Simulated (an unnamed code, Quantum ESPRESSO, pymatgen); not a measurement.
**How much do settings move the PBE cell of SrVO3?**

A determination of SrVO3 (doi:10.1016/S0925-8388(02)01349-X, 2003; from the Crystallography Open Database) has the symmetry Pm-3m by its coordinates and, in the standard setting, a = 3.8425 Å; the temperature isn't stated. Of 2 other database entries left by a screen for date, conditions and known doubts (one for each paper, copies merged, outliers from papers on other subjects dropped), 2 agree within 0.3 % on the edges; their volumes differ by -0.2 to -0.1 %. The calculations give a static lattice, without the thermal and zero-point expansion that the measured cell holds, so a cell somewhat smaller than measured can be the better one. Before PBE is judged against this, how far do numerical settings move its result?

Calculated with the unnamed code; plane-wave DFT, scalar-relativistic, without spin-orbit coupling; levels PBE and LDA-D4, program as each step says.

### Step 1. Starting point

Symmetry: Pm-3m, No. 221, cubic system. The conventional cell has a = 3.842 Å, b = 3.842 Å, c = 3.842 Å, α = 90.00°, β = 90.00°, γ = 90.00°. Nearest to Sr lie 12 O at 2.72 Å. V has 6 O at 1.92 Å nearest. O has 2 V at 1.92 Å and 4 Sr at 2.72 Å nearest. Farther neighbours and most contacts between anions are not listed.

Structure file:

```cif
data_structure
_symmetry_space_group_name_H-M 'Pm-3m'
_symmetry_Int_Tables_number 221
_cell_length_a 3.8425
_cell_length_b 3.8425
_cell_length_c 3.8425
_cell_angle_alpha 90.000
_cell_angle_beta 90.000
_cell_angle_gamma 90.000
_cell_volume 56.73
loop_
_atom_site_label
_atom_site_type_symbol
_atom_site_symmetry_multiplicity
_atom_site_Wyckoff_symbol
_atom_site_fract_x
_atom_site_fract_y
_atom_site_fract_z
_atom_site_occupancy
Sr1 Sr 1 a 0.00000 0.00000 0.00000 1
V1 V 1 b 0.50000 0.50000 0.50000 1
O1 O 3 c 0.50000 0.00000 0.50000 1
```

### Step 2. PBE, the base run

The work starts with PBE at the base settings of this series. The cutoff is 420 eV.

Contents of input.yaml:

```yaml
crystal:
  lattice:
    - [3.8425, 0.0, 0.0]
    - [0.0, 3.8425, 0.0]
    - [0.0, 0.0, 3.8425]
  atoms:
    - { symbol: Sr, position: [0.0, 0.0, 0.0] }
    - { symbol: V, position: [0.5, 0.5, 0.5], spin: 2.0 }
    - { symbol: O, position: [0.5, 0.0, 0.5] }
    - { symbol: O, position: [0.0, 0.5, 0.5] }
    - { symbol: O, position: [0.5, 0.5, 0.0] }
magnetization:
  spin_polarized: true
kpoints:
  mp_grid: { grid: [7, 7, 7] }
scf:
  occupations: { method: fermi_dirac, width: 0.05 }
hamiltonian:
  xc: pbe
  pseudopotentials: { kind: paw, paw: { folder: soft_1 } }
relax:
  f_tol: 0.01
  max_steps: 60
  cell: { stress_tol: 0.02 }
output:
  forces: true
  stress: true
  write_density: true
  write_potential: true
  elf: true
  volumetric_format: npy
```

Started as:

```bash
> dft run input.yaml --threads 4 --pin off --max-ram 10240MiB --backend cpu --events-out ev --progress --plain --runs-dir out
```

Numbers of over 12 decimals in the logs are rounded to 6 here.

Output:

```text
Engine: dft, x86_64-unknown-linux-gnu
Pseudopotentials: kind: paw
Pseudopotential: Sr, paw, valence charge 10, recommended cutoff 420 eV (normal), soft_1/Sr.paw
Pseudopotential: V, paw, valence charge 13, recommended cutoff 420 eV (normal), soft_1/V.paw
Pseudopotential: O, paw, valence charge 6, recommended cutoff 420 eV (normal), soft_1/O.paw
Functional definition: PBE
  parameter kappa = 0.804
  parameter beta = 0.066725
  exchange = pbe_x(kappa = kappa, mu = beta*pi^2/3)
  correlation = pbe_c(beta = beta)
Crystal: 5 atoms, lattice volume = 56.734 Å³
Basis set: ecut = 420 eV, 1141 PW (Γ), exchange–correlation on 54×54×54 points (8 copies of the dense FFT grid, shifted against one another)
Bands: 27, of which v1, the nominal top of the filled ones, is band 21 counted from 1 (20 counted from 0)
Symmetry: 48 space group operations
Space group: Pm-3m (ITA 221), of the structure as read, at distance tolerance 3.8e-5 Å
Magnetic group: BNS 221.92 (UNI 1594), of the structure as read, at distance tolerance 3.8e-5 Å
k-points: 20 of 343
Non-local potential: Sr, projectors of the file, l = 0: 3, l = 1: 2, l = 2: 2
Non-local potential: V, projectors of the file, l = 0: 3, l = 1: 2, l = 2: 3, l = 3: 1
Non-local potential: O, projectors of the file, l = 0: 2, l = 1: 2, l = 2: 1
PAW form: soft (Blöchl's): semilocal exchange-correlation on the pseudo side does not see the compensation charge
PAW one-centre angular grid: Sr, 110 points (default); XC on 64 Gauss nodes
PAW one-centre angular grid: V, 590 points (default); XC on 64 Gauss nodes
PAW one-centre angular grid: O, 110 points (default); XC on 64 Gauss nodes
Initial density: superposition of atomic densities (chi_scale 0.1, normalization cell, long waves kept (reshape's long-wave potential 0.00 eV rms))
Starting moments: Σ|m| = 2 μB on 1 of 5 sites
Initial wavefunctions: pseudopotential atomic-orbital guess
Functional: x = pbe(κ = 0.804, μ = 0.219515), c = pbe(β = 0.066725)
SCF iter   1: F=—  HF=-8165.578638 eV  |F-HF|=—  |Δ(HF+E_count)|=         —  Δρ=4.32e-2 (↑4.32e-2 ↓2.94e-2)  dr2=1.52e0  dr2_m=3.91e-1  M=1.000 μB ∫|m|=1.388 μB  β_m=0.30  ethr=3.10e-3  ⟨swp⟩=7.3  Hψ=5297  notcnv=0
Mixer restart at iter 1: flushing history
preconditioner: auto → Kerker (q_TF=auto, 2.585 Å⁻¹)  [metal: Δε(μ)=0.052 eV  Ē_g=13.392 eV  σ=0.050 eV  W_gap=0.24  n_scr=18 (ndim 8)  ℏωp=27.4 eV  f_vac=0.000  D(μ)=2.64/eV (n_scr^D=26)]
spin=Collinear: Kerker preconditioning applied to the charge; magnetization (m = ρ↑ − ρ↓) channel mixes plain (no charge-response kernel on spin).
SCF iter   2: F=—  HF=-8165.161462 eV  |F-HF|=—  |Δ(HF+E_count)|=   4.17e-1  Δρ=2.88e-2 (↑2.88e-2 ↓2.37e-2)  dr2=8.04e-1  dr2_m=1.92e-1  M=1.000 μB ∫|m|=1.354 μB  β_m=0.60  ethr=3.10e-3  ⟨swp⟩=2.0  Hψ=1581  notcnv=0  defer=37
SCF iter   3: F=—  HF=-8165.151001 eV  |F-HF|=—  |Δ(HF+E_count)|=   1.05e-2  Δρ=1.02e-2 (↑7.04e-3 ↓1.02e-2)  dr2=9.00e-2  dr2_m=2.25e-2  M=0.944 μB ∫|m|=1.160 μB  β_m=0.76  ethr=1.96e-3  ⟨swp⟩=2.6  Hψ=2071  notcnv=0  defer=43
SCF iter   4: F=—  HF=-8165.485954 eV  |F-HF|=—  |Δ(HF+E_count)|=         —  Δρ=3.49e-2 (↑3.45e-2 ↓3.49e-2)  dr2=1.50e-2  dr2_m=6.22e-1  M=0.095 μB ∫|m|=0.204 μB  β_m=1.00  ethr=2.19e-4  ⟨swp⟩=2.5  Hψ=2002  notcnv=0  defer=43
Mixer restart at iter 4: flushing history
SCF iter   5: F=—  HF=-8165.304509 eV  |F-HF|=—  |Δ(HF+E_count)|=   1.81e-1  Δρ=3.12e-3 (↑3.12e-3 ↓3.05e-3)  dr2=4.64e-3  dr2_m=3.60e-3  M=0.072 μB ∫|m|=0.109 μB  β_m=0.76  ethr=1.22e-4  ⟨swp⟩=2.1  Hψ=2225  notcnv=0  defer=43
SCF iter   6: F=—  HF=-8165.305068 eV  |F-HF|=—  |Δ(HF+E_count)|=   5.59e-4  Δρ=1.83e-3 (↑1.83e-3 ↓1.82e-3)  dr2=6.30e-4  dr2_m=1.59e-3  M=0.051 μB ∫|m|=0.072 μB  β_m=0.88  ethr=1.13e-5  ⟨swp⟩=2.5  Hψ=1987  notcnv=0  defer=27
SCF iter   7: F=—  HF=-8165.305788 eV  |F-HF|=—  |Δ(HF+E_count)|=   7.19e-4  Δρ=9.69e-4 (↑9.69e-4 ↓8.52e-4)  dr2=3.54e-4  dr2_m=3.16e-4  M=0.023 μB ∫|m|=0.031 μB  β_m=0.94  ethr=1.54e-6  ⟨swp⟩=2.0  Hψ=2063  notcnv=0  defer=27
SCF iter   8: F=—  HF=-8165.305750 eV  |F-HF|=—  |Δ(HF+E_count)|=   3.73e-5  Δρ=2.41e-4 (↑2.36e-4 ↓2.41e-4)  dr2=4.59e-5  dr2_m=9.76e-6  M=0.003 μB ∫|m|=0.004 μB  β_m=0.97  ethr=8.65e-7  ⟨swp⟩=2.0  Hψ=1735  notcnv=0  defer=24
SCF iter   9: F=—  HF=-8165.306927 eV  |F-HF|=—  |Δ(HF+E_count)|=   1.18e-3  Δρ=9.22e-5 (↑9.22e-5 ↓5.56e-5)  dr2=9.26e-6  dr2_m=7.08e-7  M=0.001 μB ∫|m|=0.001 μB  β_m=0.89  ethr=1.12e-7  ⟨swp⟩=2.1  Hψ=1947  notcnv=0  defer=18
SCF iter  10: F=—  HF=-8165.306923 eV  |F-HF|=—  |Δ(HF+E_count)|=   3.60e-6  Δρ=4.24e-5 (↑3.82e-5 ↓4.24e-5)  dr2=3.63e-6  dr2_m=1.22e-8  M=0.000 μB ∫|m|=0.000 μB  β_m=0.95  ethr=2.26e-8  ⟨swp⟩=2.0  Hψ=1888  notcnv=0  defer=18
SCF iter  11: F=—  HF=-8165.306924 eV  |F-HF|=—  |Δ(HF+E_count)|=   4.46e-7  Δρ=6.99e-6 (↑6.68e-6 ↓6.99e-6)  dr2=7.89e-8  dr2_m=4.76e-9  M=0.000 μB ∫|m|=0.000 μB  β_m=0.97  ethr=8.85e-9  ⟨swp⟩=2.3  Hψ=1631  notcnv=0  defer=18
SCF iter  12: F=—  HF=-8165.306924 eV  |F-HF|=—  |Δ(HF+E_count)|=   6.21e-8  Δρ=7.17e-6 (↑7.17e-6 ↓4.36e-6)  dr2=1.69e-8  dr2_m=1.52e-8  M=0.000 μB ∫|m|=0.000 μB  β_m=0.99  ethr=1.93e-10  ⟨swp⟩=2.2  Hψ=1889  notcnv=0  defer=16
SCF iter  13: F=—  HF=-8165.306924 eV  |F-HF|=—  |Δ(HF+E_count)|=   6.18e-9  Δρ=1.52e-6 (↑7.21e-7 ↓1.52e-6)  dr2=2.31e-9  dr2_m=3.48e-10  M=-0.000 μB ∫|m|=0.000 μB  β_m=0.99  ethr=4.13e-11  ⟨swp⟩=2.4  Hψ=1888  notcnv=0  defer=16
SCF iter  14: F=-8165.306924 eV  HF=-8165.306924 eV  |F-HF|=2.18e-11  |Δ(HF+E_count)|=  8.75e-10  Δρ=3.55e-7 (↑2.39e-7 ↓3.55e-7)  dr2=1.26e-10  dr2_m=2.48e-11  M=0.000 μB ∫|m|=0.000 μB  ethr=5.64e-12  ⟨swp⟩=5.3  Hψ=5729  notcnv=0
WARN: the starting moments were not kept: the SCF closed with an absolute magnetisation of 2.5e-5 μB, where they sum to 2 μB in size (1 site). That is at most 0.1 of that sum. Measured as dr2_m measures the in/out step, that magnetisation stands 4.0e-10 eV from none, at or under the dr2_threshold of 1.0e-7 eV: it is no larger than a step whose dr2_m would equal this threshold. The system may hold no moment; this SCF  [...]
SCF 1 converged in 14 iterations: F = -8165.306924 eV  dr2 = 1.26e-10
  greatest PAW one-centre occupation: 1.000 electrons in one spin orbital (limit 2), on the V atom at site 1 (counted from 0), in its partial waves of l = 0
relax step   1: F+E_penalty+E_count = -8165.30692360 eV  Δ(F+E_penalty+E_count) = +0.000e0 eV  max|allowed force component| = 2.243e-29 eV/Å  Δτ_max = 0.0000 Å  P = +2.203 GPa  Ω = 56.734 Å³  (14 SCF iters, dr2 threshold 1.00e-7 eV, accepted)
[...]
relax step   2: F+E_penalty+E_count = -8165.30966817 eV  Δ(F+E_penalty+E_count) = -2.745e-3 eV  max|allowed force component| = 1.212e-29 eV/Å  Δτ_max = 0.0000 Å  P = +0.393 GPa  Ω = 57.270 Å³  energy of the carried Pulay correction = -1.573e-3 eV  (10 SCF iters, dr2 threshold 5.00e-7 eV, accepted)
[...]
relax step   3: F+E_penalty+E_count = -8165.30947115 eV  Δ(F+E_penalty+E_count) = +1.970e-4 eV  max|allowed force component| = 1.164e-29 eV/Å  Δτ_max = 0.0000 Å  P = +0.008 GPa  Ω = 57.387 Å³  energy of the carried Pulay correction = -1.916e-3 eV  (8 SCF iters, dr2 threshold 3.86e-7 eV, accepted)
[...]
relax step   4: F+E_penalty+E_count = -8165.31158909 eV  Δ(F+E_penalty+E_count) = -2.118e-3 eV  max|allowed force component| = 7.126e-30 eV/Å  Δτ_max = 0.0000 Å  P = +0.063 GPa  Ω = 57.387 Å³  stress off target by 6.30e-2 GPa  SCF on the basis re-selected at this cell (its energy is not comparable with the rows above)  (13 SCF iters)
[...]
relax step   5: F+E_penalty+E_count = -8165.31153740 eV  Δ(F+E_penalty+E_count) = +5.169e-5 eV  max|allowed force component| = 1.310e-29 eV/Å  Δτ_max = 0.0000 Å  P = +0.001 GPa  Ω = 57.407 Å³  energy of the carried Pulay correction = -5.554e-5 eV  (8 SCF iters, dr2 threshold 9.92e-9 eV, accepted)
[...]
relax step   6: F+E_penalty+E_count = -8165.31171168 eV  Δ(F+E_penalty+E_count) = -1.743e-4 eV  max|allowed force component| = 5.759e-30 eV/Å  Δτ_max = 0.0000 Å  P = +0.002 GPa  Ω = 57.407 Å³  stress off target by 2.41e-3 GPa  SCF on the basis re-selected at this cell (its energy is not comparable with the rows above)  (9 SCF iters)
basis re-selected at this cell: Δ(F+E_penalty+E_count) = -1.743e-4 eV, ΔP = +0.001 GPa vs the last step (what re-selecting the basis moved, of the pressure what is left beyond the Pulay correction that the steps carried, after the strain that the cell walked since its last selection, with what the two solves' SCF thresholds leave and, on support functions, any second-order correction that the steps lacked; it is no m [...]
SCF converged after 9 iterations
Magnetization: -0.0000 μB (20.5000 up, 20.5000 down)
Absolute magnetization: 0.0000 μB (∫|ρ↑−ρ↓|, with the PAW one-centre terms)
Spin contamination: 0.0000 ħ² per cell (⟨S²⟩ above its minimum at these occupations)
Per-site moments (μB) at R_I (Å): [(-7.910417869345221e-11, 1.125200), (-5.3657866126251095e-8, 0.795637), (2.4077942078266487e-9, 0.795637), (2.4077939725198367e-9, 0.795637), (2.4077941506917977e-9, 0.795637)]
Free energy (F): -8165.311712 eV
Harris-Foulkes:  -8165.311712 eV  (|F-HF|=9.09e-13)
Internal energy: -8165.299834 eV  (E = F + TS)
E sigma→0 (E₀):  -8165.305773 eV
Entropy (-TS):   -0.011878 eV (-2.376 meV/atom)
Fermi energy:    12.234262 eV
--- Per-component energies (eV) ---
  E_band       = -227.994258
  E_kinetic    = 1036.216972
  E_local      = -2755.547757  (includes V_loc(G=0)·N_el)
  E_nonlocal   = 466.504576
  E_hartree    = 991.598048
  E_xc         = -508.043863
  E_vxc        = -579.150955  (∫ρ·V_xc dr)
  E_paw        = -4300.460253  (= ΣΔE_a)
  E_vpaw       = -379.216866  (= ΣTr[D̂ρ^β])
  E_aug_tail   = 0.003703  (compensation charges beyond the density's cutoff)
  E_ewald      = -3095.571258
  E_smearing   = -0.011878  (= −TS)
  E_closure    = 0.000000  (closes the sum)
  Σ components = -8165.311712   (vs F -8165.311712, Δ=0.00e0)
--- Forces (eV/Å), atoms counted from 1 ---
  atom   1  Sr    -0.00000000    -0.00000000    -0.00000000
  atom   2  V      0.00000000    -0.00000000     0.00000000
  atom   3  O      0.00000000    -0.00000000     0.00000000
  atom   4  O      0.00000000     0.00000000    -0.00000000
  atom   5  O      0.00000000     0.00000000     0.00000000
  max |Σ_I F_I| component: 2.38e-29 eV/Å
--- Stress (GPa, compression-positive) ---
        0.002405       0.000000       0.000000
        0.000000       0.002405       0.000000
        0.000000       0.000000       0.002405
  P = ⅓ Tr σ = 0.0024 GPa (0.024 kbar)
--- Band table (eV; the first three rows and the last of 40) ---
  k-point 0 ↑: bands = [... 17 lower, 9.9132, 9.9132, 9.9132, 11.3914, 11.3914, 11.3914, 13.5758, 13.5758, ... 2 higher]
  k-point 1 ↑: bands = [... 17 lower, 9.3067, 9.7626, 9.7626, 11.4128, 11.8708, 11.8708, 13.5795, 14.1948, ... 2 higher]
  k-point 2 ↑: bands = [... 17 lower, 8.5522, 9.5892, 9.5892, 11.4616, 12.6641, 12.6641, 13.5854, 15.1646, ... 2 higher]
  k-point 19 ↓: bands = [... 17 lower, 10.1316, 10.1316, 10.2214, 13.7256, 13.7373, 13.7373, 17.4203, 17.4203, ... 2 higher]
--- Relaxed structure (4 steps of the walk, 4 accepted, 2 SCFs on fresh bases) ---
  F+E_penalty+E_count = -8165.31171168 eV   max|allowed force component| = 5.759e-30 eV/Å   (the final SCF, on the basis selected at the relaxed cell)
  cell:  # Å, volume = 57.4067 Å³
    - [3.857633, 0, 0]
    - [0, 3.857633, 0]
    - [0, 0, 3.857633]
  atoms:
    - { symbol: Sr, position: [0, 0, 0] }
    - { symbol: V, position: [0.5, 0.5, 0.5] }
    - { symbol: O, position: [0.5, 0, 0.5] }
    - { symbol: O, position: [0, 0.5, 0.5] }
    - { symbol: O, position: [0.5, 0.5, 0] }
```

It took 5.4 s on 4 threads of AMD EPYC 9R14 (Zen 4), shared host; peak memory 0.5 GiB.

Step by step:

```tsv
step	energy less that of the first step (eV)	largest force component (eV/Å)	pressure (GPa)	volume (Å³)
1	0.0000	0.0000	2.20	56.73
2	-0.0027	0.0000	0.39	57.27
3	-0.0025	0.0000	0.01	57.39
4*	-0.0047	0.0000	0.06	57.39
5	-0.0046	0.0000	0.00	57.41
6*	-0.0048	0.0000	0.00	57.41
```

Relaxation steps marked * repeat the geometry before them on a plane-wave basis chosen anew for their cell, so energy and pressure can jump there.

Forces are held to the 48 operations that the run works with; a distortion that breaks them can't arise in this run.

```tsv
conventional cell, symmetrised	before	after	change
a (Å)	3.842	3.858	+0.4 %
b (Å)	3.842	3.858	+0.4 %
c (Å)	3.842	3.858	+0.4 %
volume (Å³/atom)	11.35	11.48	+1.2 %
```

Final coordinates:

```xyz
5
Lattice="3.8576 0.0000 0.0000 0.0000 3.8576 0.0000 0.0000 0.0000 3.8576" Properties=species:S:1:pos:R:3 pbc="T T T"
Sr    0.0000    0.0000    0.0000
V     1.9288    1.9288    1.9288
O     1.9288    0.0000    1.9288
O     0.0000    1.9288    1.9288
O     1.9288    1.9288    0.0000
```

Conventional cell: a = 3.8576 Å (+0.39 %); volume 11.481 Å³ an atom; the starting moments died out.

PBE: volume error +1.2 %.

### Step 3. PBE, k-mesh 4×4×4

This run takes the base input with another k-mesh, to see whether the cell has converged in Brillouin-zone sampling.

Changes to input.yaml since step 2:

```diff
@@ -14,3 +14,3 @@
 kpoints:
-  mp_grid: { grid: [7, 7, 7] }
+  mp_grid: { grid: [4, 4, 4] }
 scf:
@@ -27,5 +27 @@
   stress: true
-  write_density: true
-  write_potential: true
-  elf: true
-  volumetric_format: npy
```

Output:

```text
[...]
Crystal: 5 atoms, lattice volume = 56.734 Å³
Basis set: ecut = 420 eV, 1141 PW (Γ), exchange–correlation on 54×54×54 points (8 copies of the dense FFT grid, shifted against one another)
Bands: 27, of which v1, the nominal top of the filled ones, is band 21 counted from 1 (20 counted from 0)
Symmetry: 48 space group operations
[...]
--- Relaxed structure (4 steps of the walk, 4 accepted, 2 SCFs on fresh bases) ---
[...]
cell:  # Å, volume = 57.6702 Å³
    - [3.863526, 0, 0]
    - [0, 3.863526, 0]
    - [0, 0, 3.863526]
  atoms:
    - { symbol: Sr, position: [0, 0, 0] }
    - { symbol: V, position: [0.5, 0.5, 0.5] }
    - { symbol: O, position: [0.5, 0, 0.5] }
    - { symbol: O, position: [0, 0.5, 0.5] }
    - { symbol: O, position: [0.5, 0.5, 0] }
[key lines of the parts left out:]
SCF converged after 6 iterations
Magnetization: 0.6249 μB (20.8125 up, 20.1875 down)
Free energy (F): -8165.230918 eV
Fermi energy:    12.198371 eV
P = ⅓ Tr σ = 0.0032 GPa (0.032 kbar)
```

The job ended after 3 s (4 threads; peak memory 0.46 GiB; 9.7 s of CPU time).

Conventional cell: a = 3.8635 Å (+0.55 %); volume 11.534 Å³ an atom; total moment 0.62 μB a primitive cell.

PBE, k-mesh 4×4×4: volume error +1.7 %, against +1.2 % for PBE; the edges move by 0.15 % at most. The moment changes too, from 0.00 to 0.62 μB, and moment and volume are coupled.

### Step 4. PBE, cutoff 600 eV

This run takes the base input with another plane-wave cutoff. Stress converges more slowly with the basis than energy does, so cells feel a low cutoff first.

Changes to input.yaml since step 3:

```diff
@@ -14,3 +14,3 @@
 kpoints:
-  mp_grid: { grid: [4, 4, 4] }
+  mp_grid: { grid: [7, 7, 7] }
 scf:
@@ -27 +27,3 @@
   stress: true
+basis:
+  ecutwfc: 600
```

Output:

```text
[...]
Crystal: 5 atoms, lattice volume = 56.734 Å³
Basis set: ecut = 600 eV, 1863 PW (Γ), exchange–correlation on 64×64×64 points (8 copies of the dense FFT grid, shifted against one another)
Bands: 27, of which v1, the nominal top of the filled ones, is band 21 counted from 1 (20 counted from 0)
Symmetry: 48 space group operations
[...]
--- Relaxed structure (3 steps of the walk, 3 accepted, 1 SCFs on fresh bases) ---
[...]
cell:  # Å, volume = 57.3898 Å³
    - [3.857253, 0, 0]
    - [0, 3.857253, 0.0]
    - [0, 0.0, 3.857253]
  atoms:
    - { symbol: Sr, position: [0, 0, 0] }
    - { symbol: V, position: [0.5, 0.5, 0.5] }
    - { symbol: O, position: [0.5, 0, 0.5] }
    - { symbol: O, position: [0, 0.5, 0.5] }
    - { symbol: O, position: [0.5, 0.5, 0] }
[key lines of the parts left out:]
SCF converged after 8 iterations
Magnetization: -0.0000 μB (20.5000 up, 20.5000 down)
Free energy (F): -8165.327945 eV
Fermi energy:    12.238343 eV
P = ⅓ Tr σ = 0.0091 GPa (0.091 kbar)
```

The job ended after 4.8 s (4 threads; peak memory 0.56 GiB).

Conventional cell: a = 3.8573 Å (+0.38 %); volume 11.478 Å³ an atom; the starting moments died out.

PBE, cutoff 600 eV: volume error +1.2 %, against +1.2 % for PBE; the edges move by 0.01 % at most.

### Step 5. PBE, k-mesh 9×9×9

This run takes the base input with another k-mesh, to see whether the cell has converged in Brillouin-zone sampling.

Changes to input.yaml since step 4:

```diff
@@ -14,3 +14,3 @@
 kpoints:
-  mp_grid: { grid: [7, 7, 7] }
+  mp_grid: { grid: [9, 9, 9] }
 scf:
@@ -27,3 +27 @@
   stress: true
-basis:
-  ecutwfc: 600
```

Output:

```text
[...]
Crystal: 5 atoms, lattice volume = 56.734 Å³
Basis set: ecut = 420 eV, 1141 PW (Γ), exchange–correlation on 54×54×54 points (8 copies of the dense FFT grid, shifted against one another)
Bands: 27, of which v1, the nominal top of the filled ones, is band 21 counted from 1 (20 counted from 0)
Symmetry: 48 space group operations
[...]
--- Relaxed structure (4 steps of the walk, 4 accepted, 2 SCFs on fresh bases) ---
[...]
cell:  # Å, volume = 57.4877 Å³
    - [3.859446, 0, 0]
    - [0, 3.859446, 0]
    - [0, 0, 3.859446]
  atoms:
    - { symbol: Sr, position: [0, 0, 0] }
    - { symbol: V, position: [0.5, 0.5, 0.5] }
    - { symbol: O, position: [0.5, 0, 0.5] }
    - { symbol: O, position: [0, 0.5, 0.5] }
    - { symbol: O, position: [0.5, 0.5, 0] }
[key lines of the parts left out:]
SCF converged after 8 iterations
Magnetization: 0.3322 μB (20.6661 up, 20.3339 down)
Free energy (F): -8165.290295 eV
Fermi energy:    12.272834 eV
P = ⅓ Tr σ = 0.0022 GPa (0.022 kbar)
```

It took 7.3 s on 4 threads; peak memory 0.53 GiB; 26 s of CPU time.

Conventional cell: a = 3.8594 Å (+0.44 %); volume 11.498 Å³ an atom; total moment 0.33 μB a primitive cell.

PBE, k-mesh 9×9×9: volume error +1.3 %, against +1.2 % for PBE; the edges move by 0.05 % at most. The moment changes too, from 0.00 to 0.33 μB, and moment and volume are coupled.

[end of part 1 of 2]

[Logs are printed without paths, hosts, clocks, repeated set-up lines and the standing remarks that a program may print on its own settings, such as how far it seeks lower states.]

[Hosts, paths, dates, database ids (printed as entryN), source tags and the programs' standing remarks are cut or masked in the printed files.]

[Quantum ESPRESSO's closing line is left out.]

[This study's Quantum ESPRESSO runs used version 7.5.]
